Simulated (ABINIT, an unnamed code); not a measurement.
# LaAlH6 (R-3m): one start, several treatments of the self-energy, part 2 of 2

Wanted: the gap of LaAlH6 (R-3m) under several approximations, with cost.

ABINIT 10.8.3.22 (patched build); PBEsol and many-body steps on it, plane waves. Known limits of the many-body steps: not at the basis limit; no spin-orbit coupling; coarse k mesh.

So far. Step 5 (G0W0, Hybertsen-Louie plasmon pole): Against G0W0 in ABINIT (2×2×2 mesh, 61 bands, screening to 114.3 eV, Godby-Needs plasmon pole), the gap moves by +0.108 eV. Step 6 (G0W0, von der Linden-Horsch plasmon pole): Against G0W0 in ABINIT (2×2×2 mesh, 61 bands, screening to 114.3 eV, Godby-Needs plasmon pole), the gap moves by +0.056 eV.

## Step 7: One-shot Hartree-Fock

This step: one-shot Hartree-Fock on PBEsol, plane waves, norm-conserving pseudopotentials.

Contents of run.abi:

```
acell 3*1.0 Angstrom
rprim 
  3.258000458606 1.881007441796 2.097130288200
  -3.258000458606 1.881007441796 2.097130288200
  -0.000000000000 -3.762014883593 2.097130288200
ntypat 3
znucl 57 13 1
natom 8
typat 1 2 3 3 3 3 3 3
xred 
  0.500000000000 0.500000000000 0.500000000000
  0.000000000000 0.000000000000 0.000000000000
  0.939950120000 0.291822870000 0.291822870000
  0.291822870000 0.939950120000 0.291822870000
  0.291822870000 0.291822870000 0.939950120000
  0.060049880000 0.708177130000 0.708177130000
  0.708177130000 0.060049880000 0.708177130000
  0.708177130000 0.708177130000 0.060049880000
pp_dirpath "pseudos"
pseudos "La.upf, Al.upf, H.upf"
ecut 50
ngkpt 2 2 2
nshiftk 1
shiftk 0 0 0
kptopt 1
chksymbreak 0
istwfk *1
occopt 1
irdwfk 1
optdriver 4
nband 14
gwcalctyp 5
ecutsigx 50
symsigma 1
nkptgw 3
kptgw 
  0.5000000000 0.0000000000 0.0000000000
  0.0000000000 0.0000000000 0.0000000000
  0.5000000000 0.5000000000 0.0000000000
bdgw 
  9 12
  8 12
  9 12
ixc_sigma 40
fftgw 31
indata_prefix "in"
outdata_prefix "out"
tmpdata_prefix "tmp"
```

Launch:

```console
> abinit run.abi > log
```

Numbers of over 12 decimals in the logs are rounded to 6 here.

Log:

```text
.Version 10.8.3.22 of ABINIT. v10.8.2 released Aug 2026.

 Symmetries : space group R-3 m (#166); Bravais hR (rhombohedral)
[... echo of the input left out ...]
== DATASET  1 ==================================================================
-   mpi_nproc: 1, omp_nthreads: -1 (-1 if OMP is not activated)

--- !DatasetInfo
iteration_state: {dtset: 1, }
dimensions: {natom: 8, nkpt: 4, mband: 14, nsppol: 1, nspinor: 1, nspden: 1, mpw: 8790, }
cutoff_energies: {ecut:  50.0, pawecutdg:  -1.0, }
[...]
Band     E0 <VxcDFT>   SigX SigC(E0)      Z dSigC/dE  Sig(E)    E-E0       E
[...]
11   6.128 -10.055  -5.191   0.000   1.000   0.000  -5.191   4.864  10.992
       12   7.011 -14.961  -3.604   0.000   1.000   0.000  -3.604  11.356  18.367

== END DATASET(S) ==============================================================
================================================================================

 -outvars: echo values of variables after computation  --------
           etotal      0.0000000000E+00
            nband          14
             nkpt           4
          spgroup         166
 [... the other variables as echoed above ...]

 Calculation completed.
```

Numbers from this step:

* quasiparticle gap on the points computed: 9.539 eV
* starting gap on the mesh: 2.302 eV
* k of the valence top: 0.5, 0, 0
* k of the conduction bottom: 0, 0, 0
* least direct quasiparticle gap on the computed points: 10.41 eV

Against G0W0 in ABINIT (2×2×2 mesh, 61 bands, screening to 114.3 eV, Godby-Needs plasmon pole), the gap moves by +6.236 eV.

## Step 8: Screening, 2×2×2 mesh, 61 bands, screening to 114.3 eV

This step: RPA screening on PBEsol, plane waves, norm-conserving pseudopotentials.

run.abi: that of step 7 with these lines changed.

```diff
@@ -29,18 +29,14 @@
 irdwfk 1
-optdriver 4
-nband 14
-gwcalctyp 5
-ecutsigx 50
-symsigma 1
-nkptgw 3
-kptgw 
-  0.5000000000 0.0000000000 0.0000000000
-  0.0000000000 0.0000000000 0.0000000000
-  0.5000000000 0.5000000000 0.0000000000
-bdgw 
-  9 12
-  8 12
-  9 12
-ixc_sigma 40
-fftgw 31
+optdriver 3
+nband 61
+ecuteps 4.2
+inclvkb 2
+awtr 1
+symchi 1
+gwcalctyp 2
+nfreqre 16
+freqremax 40 eV
+nfreqim 8
+spmeth 1
+nomegasf 120
 indata_prefix "in"
```

Launch:

```console
> abinit run.abi > log
```

Log:

```text
.Version 10.8.3.22 of ABINIT. v10.8.2 released Aug 2026.

 Symmetries : space group R-3 m (#166); Bravais hR (rhombohedral)
[... echo of the input left out ...]
== DATASET  1 ==================================================================
-   mpi_nproc: 1, omp_nthreads: -1 (-1 if OMP is not activated)

--- !DatasetInfo
iteration_state: {dtset: 1, }
dimensions: {natom: 8, nkpt: 4, mband: 61, nsppol: 1, nspinor: 1, nspden: 1, mpw: 8790, }
cutoff_energies: {ecut:  50.0, pawecutdg:  -1.0, }
electrons: {nelect:   2.00000000E+01, charge:   0.00000000E+00, occopt:   1.00000000E+00, tsmear:   1.00000000E-02, }

 SCREENING: Calculation of the susceptibility and dielectric matrices

 Based on a program developped by R.W. Godby, V. Olevano, G. Onida, and L. Reining.
 Incorporated in ABINIT by V. Olevano, G.-M. Rignanese, and M. Torrent.
.Using double precision arithmetic ; gwpc =  8

[... cell and pseudopotentials left out ...]
--------------------------------------------------------------------------------

 ==== K-mesh for the wavefunctions ====
 Number of points in the irreducible wedge :     4
[... list of points left out ...]
 Together with 12 symmetry operations and time-reversal symmetry
 yields     8 points in the full Brillouin Zone.

 ==== Q-mesh for the screening function ====
 Number of points in the irreducible wedge :     4
[... list of points left out ...]
 Together with 12 symmetry operations and time-reversal symmetry
 yields     8 points in the full Brillouin Zone.

 setmesh: FFT mesh size selected  =    36x   36x   36
          total number of points  =        46656

 vcoul_init : cutoff-mode = AUXILIARY_FUNCTION
 q-points for optical limit:   1
     1)      0.000010    0.000020    0.000030

- screening: taking advantage of time-reversal symmetry
- Maximum band index for partially occupied states nbvw = 10
- Remaining bands to be divided among processors   nbcw = 51
- Number of bands treated by each node ~51

 Number of electrons calculated from density =   20.0000; Expected =   20.0000
 average of density, n =  0.038434
 r_s =    1.8382
 omega_plasma =   18.9109 [eV]

 calculating chi0 at frequencies [eV] :
  1    0.000000E+00    0.000000E+00
  2    2.666667E+00    0.000000E+00
  3    5.333333E+00    0.000000E+00
[...]
23    0.000000E+00    4.816288E+01
 24    0.000000E+00    6.781385E+01

--------------------------------------------------------------------------------
  q-point number  1        q = ( 0.000000, 0.000000, 0.000000) [r.l.u.]
--------------------------------------------------------------------------------
[... chi0 elements left out ...]
  [... further frequencies ...]

 No. of calculated frequencies >  15, stop printing
 For q-point:  0.000010 0.000020 0.000030
  dielectric constant =   8.1442
  dielectric constant without local fields =   9.0406

  Average fulfillment of the sum rule on Im[epsilon] for q-point    1 :     65.07  [%]
[... wings left out ...]
  q-point number  2        q = ( 0.500000, 0.000000, 0.000000) [r.l.u.]
--------------------------------------------------------------------------------
[... chi0 elements left out ...]
  [... further frequencies ...]

 No. of calculated frequencies >  15, stop printing
  Average fulfillment of the sum rule on Im[epsilon] for q-point    2 :     77.48  [%]

 [... 2 further q-points ...]
```

This step gave:

```yaml
eps_infinity_with_local_fields_on_this_mesh_along_the_program_s_q_direction: 8.144
the_same_without_local_fields: 9.041
plasma_frequency: 18.91 eV
plane_waves_in_the_screening_matrix: 213
```

## Step 9: G0W0, contour deformation

This step: G0W0 on PBEsol, plane waves, norm-conserving pseudopotentials.

run.abi: that of step 8 with these lines changed.

```diff
@@ -29,14 +29,18 @@
 irdwfk 1
-optdriver 3
+optdriver 4
 nband 61
+gwcalctyp 2
+ecutsigx 50
+symsigma 1
+nkptgw 3
+kptgw 
+  0.5000000000 0.0000000000 0.0000000000
+  0.0000000000 0.0000000000 0.0000000000
+  0.5000000000 0.5000000000 0.0000000000
+bdgw 
+  9 12
+  8 12
+  9 12
 ecuteps 4.2
-inclvkb 2
-awtr 1
-symchi 1
-gwcalctyp 2
-nfreqre 16
-freqremax 40 eV
-nfreqim 8
-spmeth 1
-nomegasf 120
+irdscr 1
 indata_prefix "in"
```

Launch:

```console
> abinit run.abi > log
```

Log:

```text
.Version 10.8.3.22 of ABINIT. v10.8.2 released Aug 2026.

 Symmetries : space group R-3 m (#166); Bravais hR (rhombohedral)
[... echo of the input left out ...]
== DATASET  1 ==================================================================
-   mpi_nproc: 1, omp_nthreads: -1 (-1 if OMP is not activated)

--- !DatasetInfo
iteration_state: {dtset: 1, }
dimensions: {natom: 8, nkpt: 4, mband: 61, nsppol: 1, nspinor: 1, nspden: 1, mpw: 8790, }
cutoff_energies: {ecut:  50.0, pawecutdg:  -1.0, }
[...]
Band     E0 <VxcDFT>   SigX SigC(E0)      Z dSigC/dE  Sig(E)    E-E0       E
[...]
12   7.011 -14.961  -3.604  -6.904   0.647  -0.544 -12.078   2.883   9.894
       12   0.000   0.000   0.000   0.000   0.000   0.000   0.000   0.000   0.000

== END DATASET(S) ==============================================================
================================================================================

 -outvars: echo values of variables after computation  --------
           etotal      0.0000000000E+00
            nband          61
             nkpt           4
          spgroup         166
 [... the other variables as echoed above ...]

 Calculation completed.
```

Numbers from this step:

```yaml
g0w0_gap_on_the_points_computed: 3.298 eV
starting_gap_on_the_mesh: 2.302 eV
k_of_the_valence_top: 0.5, 0, 0
k_of_the_conduction_bottom: 0.5, 0.5, 0
least_direct_g0w0_gap_on_the_computed_points: 3.964 eV
```

Against G0W0 in ABINIT (2×2×2 mesh, 61 bands, screening to 114.3 eV, Godby-Needs plasmon pole), the gap moves by −0.005 eV.

## Step 10: Side by side

```
                                     run   mesh  bands  screening cutoff (eV)  DFT gap (eV)  gap on the mesh (eV)  direct (eV)  ε∞ used
          G0W0, Godby-Needs plasmon pole  2×2×2     61                  114.3         2.302                 3.303        3.977     8.10
      G0W0, Hybertsen-Louie plasmon pole  2×2×2     61                  114.3         2.302                 3.411        4.112     8.10
G0W0, von der Linden-Horsch plasmon pole  2×2×2     61                  114.3         2.302                 3.359        4.049     8.10
                   one-shot Hartree-Fock  2×2×2      -                      -         2.302                 9.539       10.412        -
               G0W0, contour deformation  2×2×2     61                  114.3         2.302                 3.298        3.964     8.14
```

## Step 11: Summary of results

| Item | Value |
| --- | --- |
| G0W0, Godby-Needs plasmon pole | 3.303 eV |
| G0W0, Hybertsen-Louie plasmon pole | 3.411 eV |
| G0W0, von der Linden-Horsch plasmon pole | 3.359 eV |
| one-shot Hartree-Fock | 9.539 eV |
| G0W0, contour deformation | 3.298 eV |
| known limits | not at the basis limit; no spin-orbit coupling; coarse k mesh |

G0W0, Hybertsen-Louie plasmon pole: +0.108 eV against G0W0, Godby-Needs plasmon pole. G0W0, von der Linden-Horsch plasmon pole: +0.056 eV against G0W0, Godby-Needs plasmon pole. One-shot Hartree-Fock: +6.236 eV against G0W0, Godby-Needs plasmon pole. G0W0, contour deformation: −0.005 eV against G0W0, Godby-Needs plasmon pole. Bare exchange alone opens the gap to 9.54 eV; against G0W0, correlation takes back 6.24 eV. Bands and cutoff are finite, so the gap is not at the basis limit. The miss can reach some tenths of an eV and take either sign; the mesh is an error of its own. In the G0W0 runs levels were corrected at 3 k points alone, so a gap called «on the mesh» is the least over those, and an edge elsewhere would be missed. The 2×2×2 mesh is coarse for this cell, which bears on the long-range parts of exchange and screening. The many-body steps are scalar-relativistic: spin-orbit coupling is not in them.

[Paths, hosts, dates, memory and timing lines, banners, echoed tables and standing remarks are left out of the program output.]

[Logs are printed without paths, hosts, clocks, repeated set-up lines and the standing remarks that a program may print on its own settings, such as how far it seeks lower states.]

[Runs of the session that timed out or met a known fault of the program may be left out.]

[Hosts, paths, dates, database ids (printed as entryN), source tags and the programs' standing remarks are cut or masked in the printed files.]

[G0W0 gaps are taken among the corrected bands and points alone; a level outside them can change the order at an edge.]

[Where the unnamed code stands beside ABINIT at settings called matched, ABINIT's density can come from a denser mesh and the files from another edition; pairs whose starting gaps differed by over 0.03 eV were left out, so agreement reads better than it is.]
